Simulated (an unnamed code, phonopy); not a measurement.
# BeTe: optical frequency at Gamma without the LO-TO term against V/V0, fitted and tested on a withheld row

The database entry behind the starting cell differs from later determinations by our own check (an axis about 1.5 % short against later determinations), so it need not match the best structure at ambient conditions.

System: BeTe, 1 Be and 1 Te in the cell, space group F-43m. Cell as run: a = 4.005, b = 4.005, c = 4.005 Å, angles 60.0, 60.0, 60.0°, 2 atoms. From the study “BeTe (F-43m): phonons against volume”.

Method: DFT PBE, scalar-relativistic, plane waves, PAW (unnamed code). Settings shared by all rows: cutoff 420 eV. The log warns that the k-mesh is coarse for the response calculation and asks for a check on a denser one.

Computed values, one withheld:

```tsv
V/V0	optical frequency at Gamma without the LO-TO term (cm⁻¹)
0.97	473.31
0.985	?
1	453.94
1.015	444.61
1.03	435.51
1.05	423.70
```

Fit the rows given and predict the optical frequency at Gamma without the LO-TO term at V/V0 = 0.985.

**Law.** A mode with a constant Grüneisen parameter γ obeys ln ω = const − γ ln V, a straight line in u = ln(V/1.015). In symbols, ln ω = c0 + c1 u, with optical frequency at Gamma without the LO-TO term in cm⁻¹.

**Fit.** Least squares on 5 rows: the means are -0.002333 for u and 6.1001 for ln ω; the sums about the means are Sxx = 0.00361546 and Sxy = -0.00505239. So c1 = Sxy/Sxx = -1.3974 and c0 = 6.1001 − c1 × (-0.002333) = 6.09684.

```tsv
V/V0	u	ln ω	computed	fit	computed − fit
0.97	-0.045348	6.1598	473.31	473.527	-0.217
1	-0.014889	6.1180	453.94	453.795	0.145
1.015	0	6.0972	444.61	444.451	0.159
1.03	0.01467	6.0765	435.51	435.433	0.077
1.05	0.033902	6.0490	423.70	423.886	-0.186
```

The slope gives γ = −c1 = 1.4: the frequency falls as the cell expands.

**Prediction.** At V/V0 = 0.985, u = -0.030002, the fit gives ln ω = 6.1388, so the law predicts 463.481 cm⁻¹. The computed value is 463.50 cm⁻¹, 0.019 above the prediction (under 0.1 % of it). The row lies between fitted rows, so this is an interpolation.

Wall times in the study that this comes from, which may hold more runs than are used here (unnamed code, PBE, BeTe, 2 atoms, cutoff 420 eV), all on 2 threads of Arm Neoverse V1, shared host:

| run | k-mesh | q-mesh | runs | wall time |
| --- | --- | --- | --- | --- |
| SCF | 6×6×6 | – | 1 | 0.83 s |
| cell relaxation | 8×8×8 | – | 2 | 3.2 to 6.1 s each |
| DFPT phonons | 8×8×8 | 4×4×4 | 6 | 2.9 to 3.3 min each |
| SCF | 8×8×8 | – | 5 | 1 to 1.2 s each |

[Logs are printed without paths, hosts, clocks, repeated set-up lines and the standing remarks that a program may print on its own settings, such as how far it seeks lower states.]

[Hosts, paths, dates, database ids (printed as entryN), source tags and the programs' standing remarks are cut or masked in the printed files.]

[A step with changed settings may run another functional than the one named; its input shows which.]
